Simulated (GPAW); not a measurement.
## A GW chain in GPAW: MgTe (P6_3mc)

How does a plane-wave GW calculation on MgTe (P6_3mc) run from the first input to the gap?

Method: PBE and many-body steps on it, plane waves, in GPAW 26.7.0.

### 1. The starting structure

It takes space group P6_3mc (No. 186, hexagonal). Conventional cell: a = 4.520 Å, b = 4.520 Å, c = 7.330 Å, α = 90.00°, β = 90.00°, γ = 120.00°. Nearest to Mg lie 4 Te at 2.74 to 2.82 Å. Te has 4 Mg at 2.74 to 2.82 Å nearest. Farther neighbours and most contacts between anions are not listed.

The cell and positions come from the Crystallography Open Database and are kept as given unless a step says otherwise. Spin-orbit coupling is left out unless a step names it.

### 2. Ground state

This step: GPAW 26.7.0; DFT, PBE, plane waves, PAW.

The ground-state density comes first.

File run.py:

```python
import json
import numpy as np
from gpaw.mpi import world
from ase import Atoms
from gpaw import GPAW, PW, FermiDirac

atoms = Atoms(['Mg', 'Mg', 'Te', 'Te'],
    cell=[[4.5200000000, 0.0000000000, 0.0000000000],
      [-2.2600000000, 3.9144348251, 0.0000000000],
      [0.0000000000, 0.0000000000, 7.3300000000]],
    scaled_positions=[[0.3333333333, 0.6666666667, 0.0000000000],
      [0.6666666667, 0.3333333333, 0.5000000000],
      [0.3333333333, 0.6666666667, 0.3850000000],
      [0.6666666667, 0.3333333333, 0.8850000000]],
    pbc=(True, True, True))
calc = GPAW(mode=PW(450),
    xc='PBE',
    kpts={'size': (6, 6, 4), 'gamma': True},
    occupations=FermiDirac(0.001),
    nbands=-8,
    convergence={'density': 1e-6, 'bands': -3},
    maxiter=100,
    txt='gs.txt')
atoms.calc = calc
res = {'energy': atoms.get_potential_energy()}
kpts = calc.get_ibz_k_points()
res['kpts'] = kpts
res['eigenvalues'] = [calc.get_eigenvalues(kpt=k) for k in range(len(kpts))]
res['n_electrons'] = calc.get_number_of_electrons()
calc.write('gs.gpw')

if world.rank == 0:
    with open('result.json', 'w') as f:
        json.dump(res, f, default=lambda x: x.tolist())
```

On the command line:

```console
mpirun -n 4 gpaw python run.py
```

Numbers of over 12 decimals in the logs are rounded to 6 here.

What it wrote:

```text
__  _  _
 | _ |_)|_||  |
 |__||  | ||/\| - 26.7.0

Input parameters:
  mode=PW(ecut=450.000000),
  convergence={'density': 1e-06, 'bands': -3},
  kpts=MonkhorstPack(size=(6, 6, 4), gamma=True),
  maxiter=100,
  nbands=-8,
  occupations=Occupations(name='fermi-dirac', width=0.001, fixmagmom=False),
  xc=XC(name='PBE')
  [... matrices ...]
Diagonalizing LCAO Hamiltonian
Converting LCAO to pw mode

            Te

        Te  Mg

        Mg

Atoms  # Å, Bohr magnetons
|   | symbol |         x |        y |        z |    initial magnetic moments |
| 0 |     Mg | -0.000000 | 2.609623 | 0.000000 | ( 0.0000,  0.0000,  0.0000) |
| 1 |     Mg |  2.260000 | 1.304812 | 3.665000 | ( 0.0000,  0.0000,  0.0000) |
| 2 |     Te | -0.000000 | 2.609623 | 2.822050 | ( 0.0000,  0.0000,  0.0000) |
| 3 |     Te |  2.260000 | 1.304812 | 6.487050 | ( 0.0000,  0.0000,  0.0000) |

Unit cell  # Å
| periodic |         x |        y |        z |  lengths |     angles |
|      yes |  4.520000 | 0.000000 | 0.000000 | 4.520000 |  90.000000 |
|      yes | -2.260000 | 3.914435 | 0.000000 | 4.520000 |  90.000000 |
|      yes |  0.000000 | 0.000000 | 7.330000 | 7.330000 | 120.000000 |

Number of symmetries: 6
Symmetry operations  # r_c * U_cc + t_c -> r_c
|   | kind |            matrix            |
| 0 |  σ   |  1, 1, 0,  0,-1, 0,  0, 0, 1 |
| 1 |  E   |  1, 0, 0,  0, 1, 0,  0, 0, 1 |
| 2 |  C3  |  0, 1, 0, -1,-1, 0,  0, 0, 1 |
| 3 |  σ   |  0,-1, 0, -1, 0, 0,  0, 0, 1 |
| 4 |  σ   | -1, 0, 0,  1, 1, 0,  0, 0, 1 |
| 5 |  C3  | -1,-1, 0,  1, 0, 0,  0, 0, 1 |

BZ-sampling:
  Number of BZ points: 144
  Number of IBZ points: 24

  Monkhorst-Pack size: [6, 6, 4]
  Monkhorst-Pack shift: [0.083333, 0.083333, 0.125]

K-points  # in reciprocal-cell coordinates
|     |                                coordinates |     weight |
|   0 | (  0.00000000,   0.00000000,   0.00000000) | 0.00694444 |
|   1 | (  0.00000000,   0.00000000,   0.25000000) | 0.01388889 |
|   2 | (  0.00000000,   0.00000000,   0.50000000) | 0.00694444 |
|   3 | (  0.16666667,   0.00000000,  -0.25000000) | 0.04166667 |
|   4 | (  0.16666667,   0.00000000,   0.00000000) | 0.04166667 |
|   5 | (  0.16666667,   0.00000000,   0.25000000) | 0.04166667 |
|   6 | (  0.16666667,   0.00000000,   0.50000000) | 0.04166667 |
|   7 | (  0.33333333,  -0.16666667,   0.00000000) | 0.04166667 |
|   8 | (  0.33333333,  -0.16666667,   0.25000000) | 0.08333333 |
|   9 | (  0.33333333,  -0.16666667,   0.50000000) | 0.04166667 |
| ... |                                            |            |
|  23 | (  0.50000000,   0.50000000,   0.50000000) | 0.02083333 |

Plane wave coefficients: 2838
Cutoff: 450.000000 eV

Spin-components: 1 (collinear spins)
Bands:           24
Projectors:      20
Spin-degeneracy: 2
Datatype:        complex128

  Storage: CPU
  Wave functions: 25_832_448 bytes (6_458_112 per core)
  Projectors: 24_756_096 bytes (6_189_024 per core)
  [... matrices ...]
Parallelization:
  kpt:    4
  domain: 1
  band:   1

Density:
  Valence electrons: 32.0
  Components: 1
  Grid points: [24 24 36]
  Charge: 0.0  # |e|

Potential:
  Grid points: [24 24 36]

species:
  Mg:
    name:    Magnesium
    Z:       12.0
    valence: 10
    core:    2
    charge:  0.0  # [|e|]
    compensation charges:
      type: gauss
      rc: 0.33  # [Å]
      lmax: 2
    cutoffs:
      filter: 1.86  # [Å]
      core: 0.54  # [Å]
    projectors
    | kind |    occ | energy [eV] | rcut [Å] |
    |   2s |  2.000 |     -79.840 |    1.090 |
    |   3s |  2.000 |      -4.705 |    1.090 |
    |   2p |  6.000 |     -46.613 |    1.085 |
    |   3p |  0.000 |      -1.330 |    1.085 |
    |    d |        |       0.000 |    1.037 |

    Using partial waves for Mg as LCAO basis

  Te:
    name:    Tellurium
    Z:       52.0
    valence: 6
    core:    46
    charge:  0.0  # [|e|]
    compensation charges:
      type: gauss
      rc: 0.36  # [Å]
      lmax: 2
    cutoffs:
      filter: 2.09  # [Å]
      core: 3.17  # [Å]
    projectors
    | kind |    occ | energy [eV] | rcut [Å] |
    |   5s |  2.000 |     -15.089 |    1.180 |
    |   5p |  4.000 |      -5.955 |    1.196 |
    |    s |        |      12.123 |    1.180 |
    |    p |        |      21.256 |    1.196 |
    |    d |        |       0.000 |    1.238 |

    Using partial waves for Te as LCAO basis

Reference energy: -380480.656645  # eV

eigensolver:
  PPCG
  Converge bands: -3
  niter=2

density mixing:
  MSR1-Mixer
  Pratt-step length: 0.05
  Maximum mixing coefficient: 0.75
  Old densities: 10
  SVD Regularization: 0.005
  Good broyden scale: 1.0
  Trust region scale: 1.0
  Backstep threshold: 4.0
  History deletion threshold: 6.0
  Fourier metric: weight=20.0, sigma=0.015

occupation numbers:
  Fermi-Dirac:
    width: 0.0010  # eV

poisson solver:
  ecut: 3600.000000  # eV

xc functional:
  name: PBE with 2 nearest neighbor stencil

Initialization done in: 0.768 s

convergence criteria:
- Maximum integral of absolute [dens]ity change: 1e-06 electrons / valence electron
- Maximum [total energy] change in last 3 cyles: 0.0005 eV / valence electron
- Maximum integral of absolute [eigenst]ate change: 4e-08 eV^2 / valence electron
maximum number of iterations: 100

SCF iterations
|iter     |     time |      energy | eigst |  dens |
|iter:   1|  |  -13.286901 | +0.65 |       |
|iter:   2|  |  -13.241595 | -0.87 | -1.18 |
|iter:   3|  |  -13.040098 | -1.33 | -1.22 |
|iter:   4|  |  -13.052573 | -2.69 | -1.79 |
|iter:   5|  |  -13.054880c| -3.20 | -2.28 |
|iter:   6|  |  -13.054948c| -4.41 | -3.16 |
|iter:   7|  |  -13.054954c| -4.89 | -3.73 |
|iter:   8|  |  -13.054954c| -6.07 | -4.65 |
|iter:   9|  |  -13.054954c| -7.18 | -5.03 |
|iter:  10|  |  -13.054954c| -7.95c| -5.93 |
|iter:  11|  |  -13.054954c| -8.53c| -6.49c|

Converged in 11 steps
SCF loop duration: 5.875 s (0.534 s/step)
Energy contributions relative to reference atoms: (reference = -380480.656645)
  [... matrices ...]
Energy contributions:
  Kinetic:          28.290749
  Coulomb:         -25.652070
  Zero:              0.347611
  External:          0.000000
  Xc:              -16.041244
  Entropy:          -0.000000
  Spinorbit:         0.000000
  ----------------------------
  Free energy:     -13.054954
  Extrapolated:    -13.054954

dipole moment: (-0.000064, -0.000111, -4.124343)  # |e|*Ang

Fermi level: 3.484
Eigenvalues  # (at kpt = [0.000, 0.000, 0.000])
| band index |      eig [eV] | occ [0-2] |
|          0 |       -72.756 |     2.000 |
|        ... |               |           |
|          8 |        -7.937 |     2.000 |
|          9 |        -7.279 |     2.000 |
|         10 |        -0.913 |     2.000 |
|         11 |         1.839 |     2.000 |
|         12 |         1.839 |     2.000 |
|         13 |         2.342 |     2.000 |
|         14 |         2.342 |     2.000 |
|         15 |         2.493 |     2.000 |
|         16 |         5.066 |     0.000 |
|         17 |         5.412 |     0.000 |
|         18 |         7.711 |     0.000 |
|         19 |         7.711 |     0.000 |
|         20 |         8.129 |     0.000 |
|         21 |         8.683 |     0.000 |
|         22 |         8.683 |     0.000 |
|         23 |         9.732 |     0.000 |

Gap: 2.573 eV
Transition (v -> c):
  (s=0, k=0, n=15, [0.00, 0.00, 0.00]) -> (s=0, k=0, n=16, [0.00, 0.00, 0.00])
No difference between direct/indirect transitions
# Writing to gs.gpw (mode='')
  [... matrices ...]
```

Run time: 8 s. Hardware: 4 MPI ranks of Arm Neoverse V2, shared host; peak memory 0.75 GiB; 32 s of CPU time.

Numbers from this step:

- total energy: -13.05 eV
- gap: 2.573 eV
- k of the valence top: 0, 0, 0
- k of the conduction bottom: 0, 0, 0
- least direct gap: 2.573 eV

The gap is direct, at Γ.

### 3. Empty states on the mesh, 3×3×2 mesh, 220 bands

The sums over transitions need many empty states on a uniform mesh; this step solves for them.

File run.py:

```python
import json
import numpy as np
from gpaw.mpi import world
from gpaw import GPAW

calc = GPAW('gs.gpw').fixed_density(kpts={'size': (3, 3, 2), 'gamma': True},
    parallel={'domain': 1, 'band': 1},
    txt='nscf.txt')
calc.diagonalize_full_hamiltonian(nbands=220)
calc.write('full.gpw', mode='all')
res = {}
kpts = calc.get_ibz_k_points()
res['kpts'] = kpts
res['eigenvalues'] = [calc.get_eigenvalues(kpt=k) for k in range(len(kpts))]
res['n_electrons'] = calc.get_number_of_electrons()

if world.rank == 0:
    with open('result.json', 'w') as f:
        json.dump(res, f, default=lambda x: x.tolist())
```

On the command line:

```console
mpirun -n 4 gpaw python run.py
```

What it wrote:

```text
Diagonalizing LCAO Hamiltonian
Converting LCAO to pw mode
convergence criteria:
- Maximum integral of absolute [eigenst]ate change: 4e-08 eV^2 / valence electron
maximum number of iterations: 100

SCF iterations
|iter     |     time |      energy | eigst |  dens |
|iter:   1|  |             | +0.78 |       |
|iter:   2|  |             | -0.44 |       |
|iter:   3|  |             | -1.02 |       |
[...]
|iter:  12|  |             | -7.18 |       |
|iter:  13|  |             | -7.40 |       |
|iter:  14|  |             | -8.20c|       |
SCF steps: 14
  __  _  _
 | _ |_)|_||  |
 |__||  | ||/\| - 26.7.0

Input parameters:
  mode=PW(ecut=450.000000),
  convergence={'density': 1e-06, 'bands': -3},
  gpts=array([24, 24, 36]),
  kpts=MonkhorstPack(size=(3, 3, 2), gamma=True),
  maxiter=100,
  nbands=24,
  occupations=Occupations(name='fermi-dirac', width=0.001, fixmagmom=False),
  parallel={'domain': 1, 'band': 1},
  xc=XC(name='PBE')
Matrix size: 2803x2803
# Writing to full.gpw (mode='all')
  [... matrices ...]

timing:  # [seconds]
  Total: 32.416  # ━━━━━━━━━━━━━━━━━━━━━━━━━━━━━━━━━━━━━━━━━━━━━━━━━━━━━━━━━━
```

Run time: 37 s. Hardware: 4 MPI ranks; peak memory 2.7 GiB; 2.4 min of CPU time.

This step gave:

```yaml
gap: 2.573 eV
k_of_the_valence_top: 0, 0, 0
k_of_the_conduction_bottom: 0, 0, 0
least_direct_gap: 2.573 eV
k_points_computed: 6
lowest_point_of_the_top_converged_band_above_the_valence_top: 71.2625 eV
```

On this mesh the gap is 2.573 eV.

### 4. Screening and self-energy, 3×3×2 mesh, 97 bands, screening to 48 eV

Now the one-shot GW correction: screening in the RPA, then the self-energy of the levels asked for.

This step: G0W0 on PBE, plane waves, PAW.

File run.py:

```python
import json
import numpy as np
from gpaw.mpi import world
from gpaw.response.g0w0 import G0W0

gw = G0W0('full.gpw',
    filename='gw',
    kpts=[0],
    bands=(14, 18),
    ecut=48,
    nbands=97,
    integrate_gamma='WS',
    ppa=True)
gw.calculate()
res = {mode: {k: v for k, v in r.items() if k != 'sigma_eskwn'}
       for mode, r in gw.all_results.items()}

if world.rank == 0:
    with open('result.json', 'w') as f:
        json.dump(res, f, default=lambda x: x.tolist())
```

On the command line:

```console
mpirun -n 4 gpaw python run.py
```

What it wrote:

```text
Using integrator: PointIntegrator
FrequencyGridDescriptor(from 0.000+0.000j to 0.000+27.211j eV, 2 points)
Nonperiodic BCs:  [False False False]
Using integrator: PointIntegrator
FrequencyGridDescriptor(from 0.000+0.000j to 0.000+27.211j eV, 2 points)
Nonperiodic BCs:  [False False False]
  ___  _ _ _
 |   || | | |
 | | || | | |
 |__ ||_____|
 |___|

BZ k-points: Symmetries present (total): 6

  [... matrices ...]
18 k-points: 3 x 3 x 2 Monkhorst-Pack grid + [0.000000,0.000000,1/4]
6 k-points in the irreducible part of the Brillouin zone
       k-points in crystal coordinates                weights
   0:     0.00000000    0.00000000    0.00000000          1/18
   1:     0.00000000    0.00000000    0.50000000          1/18
   2:     0.33333333    0.00000000    0.00000000          6/18
   3:     0.33333333    0.00000000    0.50000000          6/18
   4:     0.33333333    0.33333333    0.00000000          2/18
   5:     0.33333333    0.33333333    0.50000000          2/18

Distributing spins, k-points and bands (1 x 1 x 4) over 4 processes
Number of blocks: 1

Quasi particle states:
k-points (IBZ indices): [0]
Band range: (14, 18)
  [... matrices ...]
Computational parameters:
Plane wave cut-off: 48 eV
Number of bands: 97
Coulomb cutoff: None
Broadening: 0.1 eV

fxc modes: GW
Kernel: RPA
Using Godby-Needs plasmon-pole approximation:
  Fitting energy: i*E0, E0 = 1.000 Hartree
Summing all q:

Calculating screened Coulomb potential
No Coulomb truncation
FrequencyGridDescriptor(from 0.000+0.000j to 0.000+27.211j eV, 2 points)
Removing empty qpoint cache files...

Calculating chi0 body with:
    Ground state adapter containing:
    Number of spins: 1
    Number of kpoints: 18
    Number of irreducible kpoints: 6
    Number of completely occupied states: 16
    Number of partially occupied states: 16
    Occupied states memory: 5.0625 M / cpu

    Linear response parametrization:
    q_c: [0.0, 0.0, 0.0]
    Number of frequency points: 2
    Planewave cutoff: 48.0
    Number of bands: 97
    Number of planewaves: 99
    Broadening (eta): 1e-06
    comm.size: 4
    kncomm.size: 4
    blockcomm.size: 1

    Memory estimate of potentially large arrays:
        chi0_wGG: 0.299103 M / cpu
Integrating chi0 body.

Symmetries of q_c:
    Direct symmetries (Uq -> q): 6
    Indirect symmetries (TUq -> q): 6
In total 12 allowed symmetries.

  [... matrices ...]
6 groups of equivalent kpoints. 66.666667% reduction.

Integral kind: response function
Integrating chi0 head and wings.

Symmetries of q_c:
    Direct symmetries (Uq -> q): 6
    Indirect symmetries (TUq -> q): 6
In total 12 allowed symmetries.

  [... matrices ...]
6 groups of equivalent kpoints. 66.666667% reduction.

Integral kind: response function wings

Calculating chi0 body with:
    Ground state adapter containing:
    Number of spins: 1
    Number of kpoints: 18
    Number of irreducible kpoints: 6
    Number of completely occupied states: 16
    Number of partially occupied states: 16
    Occupied states memory: 5.0625 M / cpu

[... the further q-points ...]

Results:
f:      Occupation numbers
eps:     KS-eigenvalues [eV]
vxc:     KS vxc [eV]
exx:     Exact exchange [eV]
sigma:   Self-energies [eV]
dsigma:  Self-energy derivatives
Z:       Renormalization factors
qp:      QP-energies [eV]

k-point 0 (0): (0.000, 0.000, 0.000)                GW
band       f     eps     vxc     exx   sigma  dsigma       Z      qp
                                                                   GW
  14   1.000   2.342 -13.620 -15.947   1.797  -0.261   0.793   1.922
  15   1.000   2.493 -13.586 -15.712   1.657  -0.258   0.795   2.120
  16   0.000   5.066 -10.858  -6.925  -3.158  -0.231   0.812   5.696
  17   0.000   5.412  -9.889  -5.921  -3.262  -0.239   0.807   5.982
```

The job ended after 11 s (4 MPI ranks; peak memory 1.2 GiB).

This step gave:

- G0W0 gap on the points computed: 3.576 eV
- least direct G0W0 gap on the computed points: 3.576 eV
- Z at the valence top: 0.7952
- Z at the conduction bottom: 0.8122
- starting gap on the mesh: 2.573 eV
- k of the valence top: 0, 0, 0
- k of the conduction bottom: 0, 0, 0

The gap on the mesh goes from 2.57 eV to 3.58 eV, a correction of +1.00 eV.

Limits: finite bands, cutoff and mesh; no spin-orbit coupling; coarse k mesh. v1 is the top filled band, c1 the lowest empty one. Levels before and after the correction, in eV, zero at the valence-band top of each column:

```csv
,conduction bottom,valence top
Kohn-Sham,2.57,0.00
G0W0,3.58,0.00
```

```csv
,level,energy (eV)
Kohn-Sham,Γ v2,-0.152
Kohn-Sham,Γ v1,0.000
Kohn-Sham,Γ c1,2.573
Kohn-Sham,Γ c2,2.919
G0W0,Γ v2,-0.198
G0W0,Γ v1,0.000
G0W0,Γ c1,3.576
G0W0,Γ c2,3.862
```

### 5. Where the time went

Times are wall times on 4 MPI ranks of Arm Neoverse V2, shared host, good to a factor of about two.

```csv
step,time,share,memory (GiB)
ground state,8 s,15 %,0.75
empty states on the mesh,37 s,66 %,2.7
screening and self-energy,11 s,19 %,1.2
```

### 6. Summary of results

```
PBE gap              : 2.57 eV, direct
G0W0 gap on the mesh : 3.58 eV
GW settings          : 3×3×2 mesh, 97 bands, screening to 48 eV, Godby-Needs plasmon pole
known limits         : not at the basis limit; no spin-orbit coupling; coarse k mesh
```

**Reading.** G0W0 moves the gap on the mesh from 2.57 eV to 3.58 eV (+1.00 eV), with Z of 0.80 and 0.81 at the edges. Only 1 of the mesh's irreducible points was corrected, so a valley elsewhere could overtake. The dearest step here is «empty states on the mesh». Bands and cutoff are finite, so the gap is not at the basis limit. The miss can reach some tenths of an eV and take either sign; the mesh is an error of its own. These stock PAW sets were not made for GW; the filled d or f shell of Te lies in the frozen core, which bears on start and correction. In the G0W0 run levels were corrected at 1 k point alone, so a gap called «on the mesh» is the least over those, and an edge elsewhere would be missed. The 3×3×2 mesh is coarse for this cell, which bears on the long-range parts of exchange and screening. The many-body steps are scalar-relativistic: spin-orbit coupling is not in them.

[Paths, hosts, dates, memory and timing lines, banners, echoed tables and standing remarks are left out of the program output.]

[Logs are printed without paths, hosts, clocks, repeated set-up lines and the standing remarks that a program may print on its own settings, such as how far it seeks lower states.]

[Runs of the session that timed out or met a known fault of the program may be left out.]

[Hosts, paths, dates, database ids (printed as entryN), source tags and the programs' standing remarks are cut or masked in the printed files.]
